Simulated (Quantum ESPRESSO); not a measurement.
# CdS (Hawleyite): zone-centre phonons, part 2 of 2

Aim: the zone-centre modes of CdS (Hawleyite).

Quantum ESPRESSO 7.5; DFT LDA, scalar-relativistic, plane waves, JTH PAW pseudopotentials.

So far. Step 2 (A probe with smearing): A gap of 0.84 eV opens on this mesh, so the crystal is taken as an insulator; the start stands at -2.6 GPa. Step 4 (Ground state): The cell stands at -0.14 GPa, close enough for phonons. The relaxed cell has a = 5.757 Å (conventional setting).

### 5. Linear response at Γ

At q = 0 one unit cell holds all displacements; symmetry groups them into irreducible representations that are solved one by one. The response to a field gives ε∞ and the Born charges, which polar modes need.

Contents of ph.in:

```
phonons
&inputph
   prefix = 'x'
   outdir = './tmp'
   fildyn = 'g.dyn'
   tr2_ph = 1.0d-18
   epsil = .true.
/
0.000000000000 0.000000000000 0.000000000000
```

Started as:

```console
OMP_NUM_THREADS=1 mpirun -n 4 ph.x -nk 4 -in ph.in > ph.out
```

Output:

```text
[banners, grids, parts of the stress and lines that vanish by symmetry left out]
[banner, memory and clock lines left out]
Program PHONON v.7.5

     ./tmp/x.save/

     file Cd.upf: wavefunction(s)  0S 5P 0P 4D 0D renormalized
     file S.upf: wavefunction(s)  3S 0S 3P 0P renormalized

     IMPORTANT: XC functional enforced from input :
     Exchange-correlation= PW
                           (   1   4   0   0   0   0   0)
     Any further DFT definition will be discarded
     Please, verify this is what you really want

     G-vector sticks info

     negative rho (up, down):  5.268E-02 0.000E+00
     Reading collected, re-writing distributed wavefunctions in ./tmp/

     Number and degeneracy of irreps per q-point
       N         xq(1)         xq(2)         xq(3)   N irreps
       1   0.000000000   0.000000000   0.000000000       2
        3   3

     Calculation of q =    0.0000000   0.0000000   0.0000000

     phonons

     bravais-lattice index     =            2
     lattice parameter (alat)  =      10.8786  a.u.
     unit-cell volume          =     321.8572 (a.u.)^3
     number of atoms/cell      =            2
     number of atomic types    =            2
     kinetic-energy cut-off    =      50.0000  Ry
     charge density cut-off    =     400.0000  Ry
     convergence threshold     =      1.0E-18
     beta                      =       0.7000
     number of iterations used =            4
     Exchange-correlation= PW
                           (   1   4   0   0   0   0   0)

     celldm(1)=   10.87864  celldm(2)=    0.00000  celldm(3)=    0.00000
     celldm(4)=    0.00000  celldm(5)=    0.00000  celldm(6)=    0.00000

     crystal axes: (cart. coord. in units of alat)
               a(1) = ( -0.5000  0.0000  0.5000 )
               a(2) = (  0.0000  0.5000  0.5000 )
               a(3) = ( -0.5000  0.5000  0.0000 )

     reciprocal axes: (cart. coord. in units 2 pi/alat)
               b(1) = ( -1.0000 -1.0000  1.0000 )
               b(2) = (  1.0000  1.0000  1.0000 )
               b(3) = ( -1.0000  1.0000 -1.0000 )

     Atoms inside the unit cell:

     Cartesian axes

     site n.  atom      mass           positions (alat units)
        1  Cd    112.4140   tau(    1) = (    0.00000    0.00000    0.00000  )
        2  S      32.0600   tau(    2) = (   -0.25000    0.25000    0.25000  )

     Computing dynamical matrix for
                    q = (   0.0000000   0.0000000   0.0000000 )

     25 Sym.Ops. (with q -> -q+G )

     G cutoff = 1199.0826  (  43599 G-vectors)     FFT grid: ( 50, 50, 50)
     G cutoff =  599.5413  (  15353 G-vectors)  smooth grid: ( 36, 36, 36)
     number of k points=    29
                       cart. coord. in units 2pi/alat
        k(    1) = (   0.0000000   0.0000000   0.0000000), wk =   0.0039062
        k(    2) = (  -0.1250000   0.1250000  -0.1250000), wk =   0.0312500
        k(    3) = (  -0.2500000   0.2500000  -0.2500000), wk =   0.0312500
        [... further k-points left out ...]

     PseudoPot. # 1 for Cd read from file:
     ./pseudo/Cd.upf
     Pseudo is Projector augmented-wave + core cor, Zval = 12.0
     Shape of augmentation charge: BESSEL
     Using radial grid of 1087 points,  6 beta functions with:
                l(1) =   0
                l(2) =   0
                l(3) =   1
                l(4) =   1
                l(5) =   2
                l(6) =   2
     Q(r) pseudized with 0 coefficients

     PseudoPot. # 2 for S  read from file:
     ./pseudo/S.upf
     Pseudo is Projector augmented-wave + core cor, Zval =  6.0
     Shape of augmentation charge: SINC**2
     Using radial grid of  999 points,  4 beta functions with:
                l(1) =   0
                l(2) =   0
                l(3) =   1
                l(4) =   1
     Q(r) pseudized with 0 coefficients

     Mode symmetry, T_d (-43m)  point group:

     Electric field:
     Dielectric constant
     Born effective charges as d Force / d E

     Atomic displacements:
     There are    2 irreducible representations

     Representation     1      3 modes -  To be done

     Representation     2      3 modes -  To be done

     Alpha used in Ewald sum =   2.8000

     negative rho (up, down):  5.268E-02 0.000E+00

     Electric Fields Calculation

      iter #   1   av.it.:   7.3
      thresh= 1.000E-02 alpha_mix =  0.700 |ddv_scf|^2 =  5.246E-08

      iter #   2   av.it.:  15.6
      thresh= 2.290E-05 alpha_mix =  0.700 |ddv_scf|^2 =  6.441E-09

      iter #   3   av.it.:  15.3
      thresh= 8.026E-06 alpha_mix =  0.700 |ddv_scf|^2 =  8.736E-11

      iter #   4   av.it.:  15.4
      thresh= 9.347E-07 alpha_mix =  0.700 |ddv_scf|^2 =  2.095E-12

      iter #   5   av.it.:  15.5
      thresh= 1.448E-07 alpha_mix =  0.700 |ddv_scf|^2 =  9.495E-14

      iter #   6   av.it.:  15.2
      thresh= 3.081E-08 alpha_mix =  0.700 |ddv_scf|^2 =  3.100E-16

      iter #   7   av.it.:  15.6
      thresh= 1.761E-09 alpha_mix =  0.700 |ddv_scf|^2 =  1.258E-17

      iter #   8   av.it.:  16.2
      thresh= 3.547E-10 alpha_mix =  0.700 |ddv_scf|^2 =  2.976E-20

     End of electric fields calculation

          Dielectric constant in cartesian axis

          (       7.627142923       0.000000000      -0.000000000 )
          (       0.000000000       7.627142923      -0.000000000 )
          (       0.000000000      -0.000000000       7.627142923 )

          Effective charges (d Force / dE) in cartesian axis without acoustic sum rule applied (asr)

           atom    1  Cd    Mean Z*:        2.17339
      Ex  (        2.17339       -0.00000       -0.00000 )
      Ey  (       -0.00000        2.17339       -0.00000 )
      Ez  (        0.00000       -0.00000        2.17339 )
           atom    2  S     Mean Z*:       -2.19868
      Ex  (       -2.19868        0.00000       -0.00000 )
      Ey  (        0.00000       -2.19868        0.00000 )
      Ez  (        0.00000        0.00000       -2.19868 )

          Effective charges Sum: Mean:       -0.02529
             -0.02529       -0.00000        0.00000
             -0.00000       -0.02529        0.00000
             -0.00000       -0.00000       -0.02529

          Effective charges (d Force / dE) in cartesian axis with asr applied:
           atom    1  Cd    Mean Z*:        2.18603
      E*x (        2.18603       -0.00000        0.00000 )
      E*y (       -0.00000        2.18603       -0.00000 )
      E*z (        0.00000       -0.00000        2.18603 )
           atom    2  S     Mean Z*:       -2.18603
      E*x (       -2.18603        0.00000       -0.00000 )
      E*y (        0.00000       -2.18603        0.00000 )
      E*z (       -0.00000        0.00000       -2.18603 )

     Representation #   1 modes #   1   2   3

     Self-consistent Calculation

      iter #   1   av.it.:   6.7
      thresh= 1.000E-02 alpha_mix =  0.700 |ddv_scf|^2 =  8.513E-08

      iter #   2   av.it.:  16.1
      thresh= 2.918E-05 alpha_mix =  0.700 |ddv_scf|^2 =  1.153E-08

      iter #   3   av.it.:  15.8
      thresh= 1.074E-05 alpha_mix =  0.700 |ddv_scf|^2 =  1.151E-10

      iter #   4   av.it.:  15.5
      thresh= 1.073E-06 alpha_mix =  0.700 |ddv_scf|^2 =  4.638E-13

      iter #   5   av.it.:  16.3
      thresh= 6.810E-08 alpha_mix =  0.700 |ddv_scf|^2 =  9.916E-15

      iter #   6   av.it.:  16.0
      thresh= 9.958E-09 alpha_mix =  0.700 |ddv_scf|^2 =  2.884E-16

[...]
End of self-consistent calculation

     Convergence has been achieved

     Representation #   2 modes #   4   5   6

     Self-consistent Calculation

[...]
iter #   2   av.it.:  16.1
      thresh= 8.214E-05 alpha_mix =  0.700 |ddv_scf|^2 =  2.970E-08

      iter #   3   av.it.:  16.4
      thresh= 1.723E-05 alpha_mix =  0.700 |ddv_scf|^2 =  3.459E-10

      iter #   4   av.it.:  16.2
      thresh= 1.860E-06 alpha_mix =  0.700 |ddv_scf|^2 =  5.126E-12

      iter #   5   av.it.:  16.6
      thresh= 2.264E-07 alpha_mix =  0.700 |ddv_scf|^2 =  6.660E-14

      iter #   6   av.it.:  16.6
      thresh= 2.581E-08 alpha_mix =  0.700 |ddv_scf|^2 =  1.042E-15

      iter #   7   av.it.:  15.9
      thresh= 3.228E-09 alpha_mix =  0.700 |ddv_scf|^2 =  2.229E-17

      iter #   8   av.it.:  16.4
      thresh= 4.721E-10 alpha_mix =  0.700 |ddv_scf|^2 =  1.282E-19

     End of self-consistent calculation

     Convergence has been achieved

     Number of q in the star =    1
     List of q in the star:
          1   0.000000000   0.000000000   0.000000000

          Dielectric constant in cartesian axis

          (       7.627142923       0.000000000      -0.000000000 )
          (       0.000000000       7.627142923      -0.000000000 )
          (       0.000000000      -0.000000000       7.627142923 )

          Effective charges (d Force / dE) in cartesian axis without acoustic sum rule applied (asr)

           atom    1  Cd    Mean Z*:        2.17339
      Ex  (        2.17339       -0.00000       -0.00000 )
      Ey  (       -0.00000        2.17339       -0.00000 )
      Ez  (        0.00000       -0.00000        2.17339 )
           atom    2  S     Mean Z*:       -2.19868
      Ex  (       -2.19868        0.00000       -0.00000 )
      Ey  (        0.00000       -2.19868        0.00000 )
      Ez  (        0.00000        0.00000       -2.19868 )

          Effective charges Sum: Mean:       -0.02529
             -0.02529       -0.00000        0.00000
             -0.00000       -0.02529        0.00000
             -0.00000       -0.00000       -0.02529

          Effective charges (d Force / dE) in cartesian axis with asr applied:
           atom    1  Cd    Mean Z*:        2.18603
      E*x (        2.18603       -0.00000        0.00000 )
      E*y (       -0.00000        2.18603       -0.00000 )
      E*z (        0.00000       -0.00000        2.18603 )
           atom    2  S     Mean Z*:       -2.18603
      E*x (       -2.18603        0.00000       -0.00000 )
      E*y (        0.00000       -2.18603        0.00000 )
      E*z (       -0.00000        0.00000       -2.18603 )

     Diagonalizing the dynamical matrix

     q = (    0.000000000   0.000000000   0.000000000 )

 **************************************************************************
     freq (    1) =      -0.007286 [THz] =      -0.243039 [cm-1]
     freq (    2) =      -0.007286 [THz] =      -0.243039 [cm-1]
     freq (    3) =      -0.007286 [THz] =      -0.243039 [cm-1]
     freq (    4) =       7.309418 [THz] =     243.815949 [cm-1]
     freq (    5) =       7.309418 [THz] =     243.815949 [cm-1]
     freq (    6) =       7.309418 [THz] =     243.815949 [cm-1]
 **************************************************************************

     Mode symmetry, T_d (-43m)  point group:

     freq (   1-   3) =         -0.2  [cm-1]   --> T_2  G_15 P_4   I+R
     freq (   4-   6) =        243.8  [cm-1]   --> T_2  G_15 P_4   I+R
```

The job ended after 2.1 min (4 MPI ranks of Arm Neoverse V1, shared host).

Read from the output:

```
miss of the charge sum rule                                       : 0.02529 e
largest acoustic frequency at the zone centre before the sum rule : -0.24 cm⁻¹
highest optical zone-centre mode (no LO-TO term)                  : 243.8 cm⁻¹
lowest optical zone-centre mode                                   : 243.8 cm⁻¹
mean high-frequency dielectric constant                           : 7.627
largest Born charge in size (third of the trace)                  : 2.199 e
```

Born charge (rows field, columns displacement), before the sum rule (e), principal values of the symmetric part by kind of site:

| atom | atoms with these values | low | middle | high | mean |
| --- | --- | --- | --- | --- | --- |
| Cd1 | 1 | 2.17 | 2.17 | 2.17 | 2.17 |
| S2 | 1 | -2.20 | -2.20 | -2.20 | -2.20 |

In full for S2:

```
-2.20  0.00  0.00
 0.00 -2.20  0.00
 0.00  0.00 -2.20
```

High-frequency dielectric tensor:

```
7.63 0.00 0.00
0.00 7.63 0.00
0.00 0.00 7.63
```

The acoustic modes at Γ come out as far as 0.2 cm⁻¹ from zero, where they should vanish, a small numerical error; the Born charges miss their sum rule by 0.025 e, which is fair.

### 6. Modes with the sum rule

A rigid shift of the crystal must cost nothing, but grids and finite bases break this; the acoustic sum rule is imposed before the matrix is diagonalised again. With Born charges the intensities follow, and the static dielectric tensor.

Contents of dynmat.in:

```
&input
   fildyn = 'g.dyn'
   asr = 'simple'
   fileig = 'dynmat.eig'
   lperm = .true.
/
```

Started as:

```console
dynmat.x -in dynmat.in > dynmat.out
```

Output:

```text
[banner, memory and clock lines left out]
Program DYNMAT v.7.5

     Reading Dynamical Matrix from file g.dyn
     ...Force constants read
     ...epsilon and Z* read
     A direction for q was not specified:TO-LO splitting will be absent

     Polarizability (A^3 units)
     multiply by 0.311619 for Clausius-Mossotti correction
        25.152614    0.000000    0.000000
         0.000000   25.152614   -0.000000
        -0.000000   -0.000000   25.152614

     IR activities are in (D/A)^2/amu units

# mode   [cm-1]    [THz]      IR
    1      0.00    0.0000    0.0000
    2      0.00    0.0000    0.0000
    3      0.00    0.0000    0.0000
    4    243.81    7.3094    4.4196
    5    243.81    7.3094    4.4196
    6    243.81    7.3094    4.4196

Electronic dielectric permittivity tensor (relative, adimensional)
         7.627143    0.000000    0.000000
         0.000000    7.627143   -0.000000
        -0.000000   -0.000000    7.627143

 ... with zone-center polar mode contributions
        10.951879    0.000000    0.000000
         0.000000   10.951879    0.000000
         0.000000    0.000000   10.951879
```

It took 0.46 s on 1 thread.

Read from the output:

```yaml
mean_static_dielectric_constant: 10.95
```

Unit eigenvectors of the mass-weighted matrix after the sum rule; no LO-TO term. The modes at Γ (shares of kinetic energy by element, %):

| mode | frequency (cm⁻¹) | symmetry | Cd % | S % |
| --- | --- | --- | --- | --- |
| 1 | 0.0 | acoustic | 78 | 22 |
| 2 | 0.0 | acoustic | 78 | 22 |
| 3 | 0.0 | acoustic | 78 | 22 |
| 4 | 243.8 | T2 | 22 | 78 |
| 5 | 243.8 | T2 | 22 | 78 |
| 6 | 243.8 | T2 | 22 | 78 |

Displacements in mode 5 (243.8 cm⁻¹), the largest set to 1:
```
Cd1  0.00  0.00 -0.29
S2   0.00  0.00  1.00
```

Degenerate modes summed, no LO-TO term. Infrared lines, with heights relative to the strongest:

| position (cm⁻¹) | lines merged | label | IR intensity, relative |
| --- | --- | --- | --- |
| 244 | 3 | T2 | 100 |

Static dielectric tensor (ions relaxed, fixed cell):

```
10.95  0.00  0.00
 0.00 10.95  0.00
 0.00  0.00 10.95
```

The rule moves no optical mode by more than 0.1 cm⁻¹.

### 7. The LO-TO splitting (1 0 0)

A longitudinal polar mode sets up a macroscopic field that stiffens it; the term hangs on the direction from which q goes to zero.

Contents of dynmat.in:

```
&input
   fildyn = 'g.dyn'
   asr = 'simple'
   fileig = 'dynmat.eig'
   q(1) = 1.0
   q(2) = 0.0
   q(3) = 0.0
/
```

Started as:

```console
dynmat.x -in dynmat.in > dynmat.out
```

Output:

```text
[banner, memory and clock lines left out]
Program DYNMAT v.7.5

     Reading Dynamical Matrix from file g.dyn
     ...Force constants read
     ...epsilon and Z* read

     Polarizability (A^3 units)
     multiply by 0.311619 for Clausius-Mossotti correction
        25.152614    0.000000    0.000000
         0.000000   25.152614   -0.000000
        -0.000000   -0.000000   25.152614

     IR activities are in (D/A)^2/amu units

# mode   [cm-1]    [THz]      IR
    1     -0.00   -0.0000    0.0000
    2      0.00    0.0000    0.0000
    3      0.00    0.0000    0.0000
    4    243.81    7.3094    4.4196
    5    243.81    7.3094    4.4196
    6    292.16    8.7588    4.4196
```

Run time: 0.45 s. Hardware: 1 thread.

Numbers from this step:

```yaml
highest_mode_moved_by_the_lo_to_term: 292.2 cm⁻¹
```

Zone-centre frequencies as printed; negative means imaginary. Modes:

| mode | frequency (cm⁻¹) |
| --- | --- |
| 1 | 0 |
| 2 | 0 |
| 3 | 0 |
| 4 | 243.8 |
| 5 | 243.8 |
| 6 | 292.2 |

The field moves one mode, from 244 to 292 cm⁻¹; the others stay.

### 8. Outcome

- space group after relaxation: F-43m
- volume per atom: 23.8 Å³
- gap on the k-mesh: 0.925 eV
- highest optical zone-centre mode (no LO-TO term): 243.8 cm⁻¹
- highest mode moved by the LO-TO term (probably not converged in the k mesh): 292.2 cm⁻¹
- mean high-frequency dielectric constant (probably not converged in the k mesh): 7.63
- largest Born charge in size (third of the trace) (probably not converged in the k mesh): 2.20 e
- mean static dielectric constant (probably not converged in the k mesh): 11.0
- imaginary optical modes at the zone centre (no q mesh in this session): none

In words: At the LDA level the optical modes of CdS (Hawleyite) at the zone centre (no LO-TO term) lie at 244 cm⁻¹. Along the directions run, the highest mode that the macroscopic field moves lies at 292 cm⁻¹. Lattice motion raises the mean dielectric constant from 7.627 to 10.95. ε∞, the Born charges and what follows from them are probably not converged in the k mesh. The Lyddane-Sachs-Teller relation holds: (ωLO/ωTO)² is 1.44 and ε₀/ε∞ is 1.44. These are harmonic frequencies at zero temperature: anharmonic shifts and linewidths and thermal expansion are left out.

[Host names and launcher messages were left out of these logs when they were recorded.]

[Logs are printed without paths, hosts, clocks, repeated set-up lines and the standing remarks that a program may print on its own settings, such as how far it seeks lower states.]

[Hosts, paths, dates, database ids (printed as entryN), source tags and the programs' standing remarks are cut or masked in the printed files.]
